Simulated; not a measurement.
# CrCuSe2: which magnetic order is lowest, part 3 of 3

Wanted: the moments of CrCuSe2 and the energy of each order that was tried.

Plane-wave spin-polarised DFT; first run at LDA with U = 3.5 eV on Cr d and U = 6 eV on Cu d; each input names its own settings.

So far, largest site moment (μB): step 2 (start 1: ferro ++) 3.15; step 3 (order 2, typed as antiferro q=(1/2,1/2,1/2) +−−+) 3.15; step 4 (order 3, typed as antiferro q=(0,0,1/2) +−−+) 3.10; step 5 (start 4: antiferro q=(0,1/2,1/2) +−−+) 3.10; step 6 (order 5, typed as antiferro q=(1/2,1/2,1/2) +−+−) 3.15.

## (7) Start 6: antiferro q=(0,1/2,1/2) +−+−

Level of this step: LDA with U = 3.5 eV on Cr d and U = 6 eV on Cu d; plane-wave spin-polarised DFT, collinear, default PAW files, self-consistent single point.

To compare like with like, the orbital state of the lowest run so far is carried over.

This order needs a doubled cell of 8 atoms.

Contents of input.yaml:

```yaml
crystal:
  lattice:
    - [1.838, 1.0611697948, 6.4566666667]
    - [-3.676, 2.1223395896, 12.9133333334]
    - [-1.838, -1.0611697947, 12.9133333334]
  atoms:
    - { symbol: Cr, position: [0.0, 0.0, 0.0], spin: 3.0 }
    - { symbol: Cr, position: [0.0, 0.5, 0.0], spin: -3.0 }
    - { symbol: Cu, position: [0.144, 0.0, 0.144], spin: 1.0 }
    - { symbol: Cu, position: [0.144, 0.5, 0.144], spin: -1.0 }
    - { symbol: Se, position: [0.261, 0.0, 0.261] }
    - { symbol: Se, position: [0.261, 0.5, 0.261] }
    - { symbol: Se, position: [0.739, 0.0, 0.739] }
    - { symbol: Se, position: [0.739, 0.5, 0.739] }
magnetization:
  spin_polarized: true
kpoints:
  mp_grid: { grid: [8, 4, 8] }
hamiltonian:
  xc: lda
  hubbard:
    occupation_matrices:
      a0_more:
        matrix:
          - [0.9852, 0.0, 0.0, 0.0, 0.0]
          - [0.0, 0.7127, 0.0, 0.0, 0.1811]
          - [0.0, 0.0, 0.7127, 0.1811, 0.0]
          - [0.0, 0.0, 0.1811, 0.869, 0.0]
          - [0.0, 0.1811, 0.0, 0.0, 0.869]
      a0_less:
        matrix:
          - [0.0662, 0.0, 0.0, 0.0, 0.0]
          - [0.0, 0.1766, 0.0, 0.0, -0.0806]
          - [0.0, 0.0, 0.1766, -0.0806, 0.0]
          - [0.0, 0.0, -0.0806, 0.1138, 0.0]
          - [0.0, -0.0806, 0.0, 0.0, 0.1138]
      a1_more:
        matrix:
          - [0.9836, 0.0, 0.0, 0.0, 0.0]
          - [0.0, 0.9892, 0.0, 0.0, -0.0035]
          - [0.0, 0.0, 0.9892, -0.0035, 0.0]
          - [0.0, 0.0, -0.0035, 0.9921, 0.0]
          - [0.0, -0.0035, 0.0, 0.0, 0.9921]
      a1_less:
        matrix:
          - [0.9794, 0.0, 0.0, 0.0, 0.0]
          - [0.0, 0.9876, 0.0, 0.0, -0.0028]
          - [0.0, 0.0, 0.9876, -0.0028, 0.0]
          - [0.0, 0.0, -0.0028, 0.9947, 0.0]
          - [0.0, -0.0028, 0.0, 0.0, 0.9947]
    sites:
      - { site: 0, l: d, u_eff: 3.5, starting_ns: [{ spin: up, occupation_matrix: a0_more }, { spin: down, occupation_matrix: a0_less }] }
      - { site: 1, l: d, u_eff: 3.5, starting_ns: [{ spin: up, occupation_matrix: a0_less }, { spin: down, occupation_matrix: a0_more }] }
      - { site: 2, l: d, u_eff: 6.0, starting_ns: [{ spin: up, occupation_matrix: a1_more }, { spin: down, occupation_matrix: a1_less }] }
      - { site: 3, l: d, u_eff: 6.0, starting_ns: [{ spin: up, occupation_matrix: a1_less }, { spin: down, occupation_matrix: a1_more }] }
scf:
  occupations: { method: fermi_dirac, width: 0.05 }
  lower_state_search: "off"
checkpoint:
  write: ground.run
  compress: false
  write_wavefunctions: false
  write_every: 100000
```

Run with:

```console
$ dft run input.yaml --threads 2 --pin off --max-ram 5120MiB --backend cpu --events-out ev --progress --plain --runs-dir out
```

Numbers of over 12 decimals in the logs are rounded to 6 here.

The program printed:

```text
[...]
Crystal: 8 atoms, lattice volume = 151.119 Å³
Basis set: ecut = 420 eV, 2959 PW (Γ)
Bands: 83, of which v1, the nominal top of the filled ones, is band 65 counted from 1 (64 counted from 0)
Symmetry: 2 space group operations
[...]
k-points: 86 of 256 (time reversal used)
[...]
Starting moments: Σ|m| = 8 μB on 4 of 8 sites
[...]
Free energy (F): -41287.198544 eV
[...]
Internal energy: -41287.191661 eV  (E = F + TS)
E sigma→0 (E₀):  -41287.195103 eV
Entropy (-TS):   -0.006882 eV (-0.860 meV/atom)
Fermi energy:    10.437915 eV
[...]
--- Specified on-site occupations, and those of the state reported ---
  electrons in the specified blocks: 29.3716 specified, 29.3721 found
[...]
Occupation matrices written to <dir>
[key lines of the parts left out:]
SCF converged after 18 iterations
Magnetization: 0.0000 μB (65.0000 up, 65.0000 down)
```

Wall time 82 s (2 threads of Arm Neoverse V2, shared host); peak memory 1.8 GiB; 2.7 min of CPU time.

The run ends antiferromagnetic, with moments up to 3.10 μB; some typed moments fell under 0.15 μB, 13.0 meV an atom above the first run in free energy.

## (8) Run 7 (ferro ++)

The same order again, its shells started from the orbital state of the lowest run.

Contents of input.yaml:

```yaml
crystal:
  lattice:
    - [1.838, 1.0611697948, 6.4566666667]
    - [-1.838, 1.0611697948, 6.4566666667]
    - [0.0, -2.1223395895, 6.4566666667]
  atoms:
    - { symbol: Cr, position: [0.0, 0.0, 0.0], spin: 3.0 }
    - { symbol: Cu, position: [0.144, 0.144, 0.144], spin: 1.0 }
    - { symbol: Se, position: [0.261, 0.261, 0.261] }
    - { symbol: Se, position: [0.739, 0.739, 0.739] }
magnetization:
  spin_polarized: true
kpoints:
  mp_grid: { grid: [8, 8, 8] }
hamiltonian:
  xc: lda
  hubbard:
    occupation_matrices:
      a0_more:
        matrix:
          - [0.9852, 0.0, 0.0, 0.0, 0.0]
          - [0.0, 0.7127, 0.0, 0.0, 0.1811]
          - [0.0, 0.0, 0.7127, 0.1811, 0.0]
          - [0.0, 0.0, 0.1811, 0.869, 0.0]
          - [0.0, 0.1811, 0.0, 0.0, 0.869]
      a0_less:
        matrix:
          - [0.0662, 0.0, 0.0, 0.0, 0.0]
          - [0.0, 0.1766, 0.0, 0.0, -0.0806]
          - [0.0, 0.0, 0.1766, -0.0806, 0.0]
          - [0.0, 0.0, -0.0806, 0.1138, 0.0]
          - [0.0, -0.0806, 0.0, 0.0, 0.1138]
      a1_more:
        matrix:
          - [0.9836, 0.0, 0.0, 0.0, 0.0]
          - [0.0, 0.9892, 0.0, 0.0, -0.0035]
          - [0.0, 0.0, 0.9892, -0.0035, 0.0]
          - [0.0, 0.0, -0.0035, 0.9921, 0.0]
          - [0.0, -0.0035, 0.0, 0.0, 0.9921]
      a1_less:
        matrix:
          - [0.9794, 0.0, 0.0, 0.0, 0.0]
          - [0.0, 0.9876, 0.0, 0.0, -0.0028]
          - [0.0, 0.0, 0.9876, -0.0028, 0.0]
          - [0.0, 0.0, -0.0028, 0.9947, 0.0]
          - [0.0, -0.0028, 0.0, 0.0, 0.9947]
    sites:
      - { site: 0, l: d, u_eff: 3.5, starting_ns: [{ spin: up, occupation_matrix: a0_more }, { spin: down, occupation_matrix: a0_less }] }
      - { site: 1, l: d, u_eff: 6.0, starting_ns: [{ spin: up, occupation_matrix: a1_more }, { spin: down, occupation_matrix: a1_less }] }
scf:
  occupations: { method: fermi_dirac, width: 0.05 }
  lower_state_search: "off"
checkpoint:
  write: ground.run
  compress: false
  write_wavefunctions: false
  write_every: 100000
```

The program printed:

```text
[...]
Crystal: 4 atoms, lattice volume = 75.560 Å³
Basis set: ecut = 420 eV, 1479 PW (Γ), FFT grids on a1−a3, a2−a3, a3
Bands: 42, of which v1, the nominal top of the filled ones, is band 33 counted from 1 (32 counted from 0)
Symmetry: 6 space group operations
[...]
k-points: 65 of 512 (time reversal used)
[...]
Free energy (F): -20643.651104 eV
[...]
Internal energy: -20643.647231 eV  (E = F + TS)
E sigma→0 (E₀):  -20643.649168 eV
Entropy (-TS):   -0.003873 eV (-0.968 meV/atom)
Fermi energy:    10.474942 eV
[...]
--- Specified on-site occupations, and those of the state reported ---
  electrons in the specified blocks: 14.6858 specified, 14.6902 found
[...]
Occupation matrices written to <dir>
[key lines of the parts left out:]
SCF converged after 18 iterations
Magnetization: 3.0119 μB (34.0059 up, 30.9941 down)
```

It took 29 s on 2 threads; peak memory 0.61 GiB.

The run ends ferromagnetic, with moments up to 3.15 μB; some typed moments fell under 0.15 μB.

It ends on the same state as the earlier run of this order.

## (9) Ranking

Lowest of the starts tried; no proof of the ground state; magnetic atoms are those with over 0.25 μB in the lowest state with moments; «order kept» is no where a typed moment turned over or fell under 0.15 μB. Ranking, by row:

```tsv
typed order	final state	order kept	energy over the lowest (meV an atom)	energy (meV a magnetic atom)	largest moment (μB)	net moment (μB a cell)	atoms
antiferro q=(1/2,1/2,1/2) +--+	antiferromagnetic	no	0	0	3.15	0	8
antiferro q=(1/2,1/2,1/2) +-+-	antiferromagnetic	no	0	0	3.15	0	8
ferro ++	ferromagnetic	no	0.898	3.593	3.145	3.012	4
antiferro q=(0,0,1/2) +--+	antiferromagnetic	no	11.92	47.68	3.102	0	8
antiferro q=(0,1/2,1/2) +--+	antiferromagnetic	no	13.86	55.42	3.099	0	8
antiferro q=(0,1/2,1/2) +-+-	antiferromagnetic	no	13.86	55.42	3.099	0	8
```

## (10) Summary of results

- lowest state found: antiferromagnetic (typed antiferro q=(1/2,1/2,1/2) +−−+)
- largest site moment in that state: 3.15 μB
- net moment a cell in that state: 0 μB
- next state: ferromagnetic, 3.59 meV a magnetic atom higher

**Reading.** Of the runs that finished, the antiferromagnetic state from the start «antiferro q=(1/2,1/2,1/2) +−−+» lies lowest, with moments up to 3.15 μB, 3.6 meV a magnetic atom below the next, a ferromagnetic state. These are free energies at a smearing of 0.05 eV; extrapolated to zero width the step to the next state is 4.76 meV a magnetic atom.

Caveats: Only free energies at a smearing of 0.05 eV are compared; with states at the Fermi level the differences shift at zero width. Only 4 distinct end states were reached, which is no proof of the ground state: further patterns and wavevectors are not in the ranking. The cell is a database entry; whether it is the phase that this substance takes at low temperature was not checked, so the results belong to this structure alone. The program's own search for lower states was off in the run that this rests on.

[Logs and program files are shortened in this print: banners, set-up blocks, solver, clock and traceback lines can be left out without a mark of their own.]

[Logs are printed without paths, hosts, clocks, repeated set-up lines and the standing remarks that a program may print on its own settings, such as how far it seeks lower states.]

[Hosts, paths, dates, database ids (printed as entryN), source tags and the programs' standing remarks are cut or masked in the printed files.]

[Where a cell is said to come from a database of computed structures, the database is the Materials Project.]
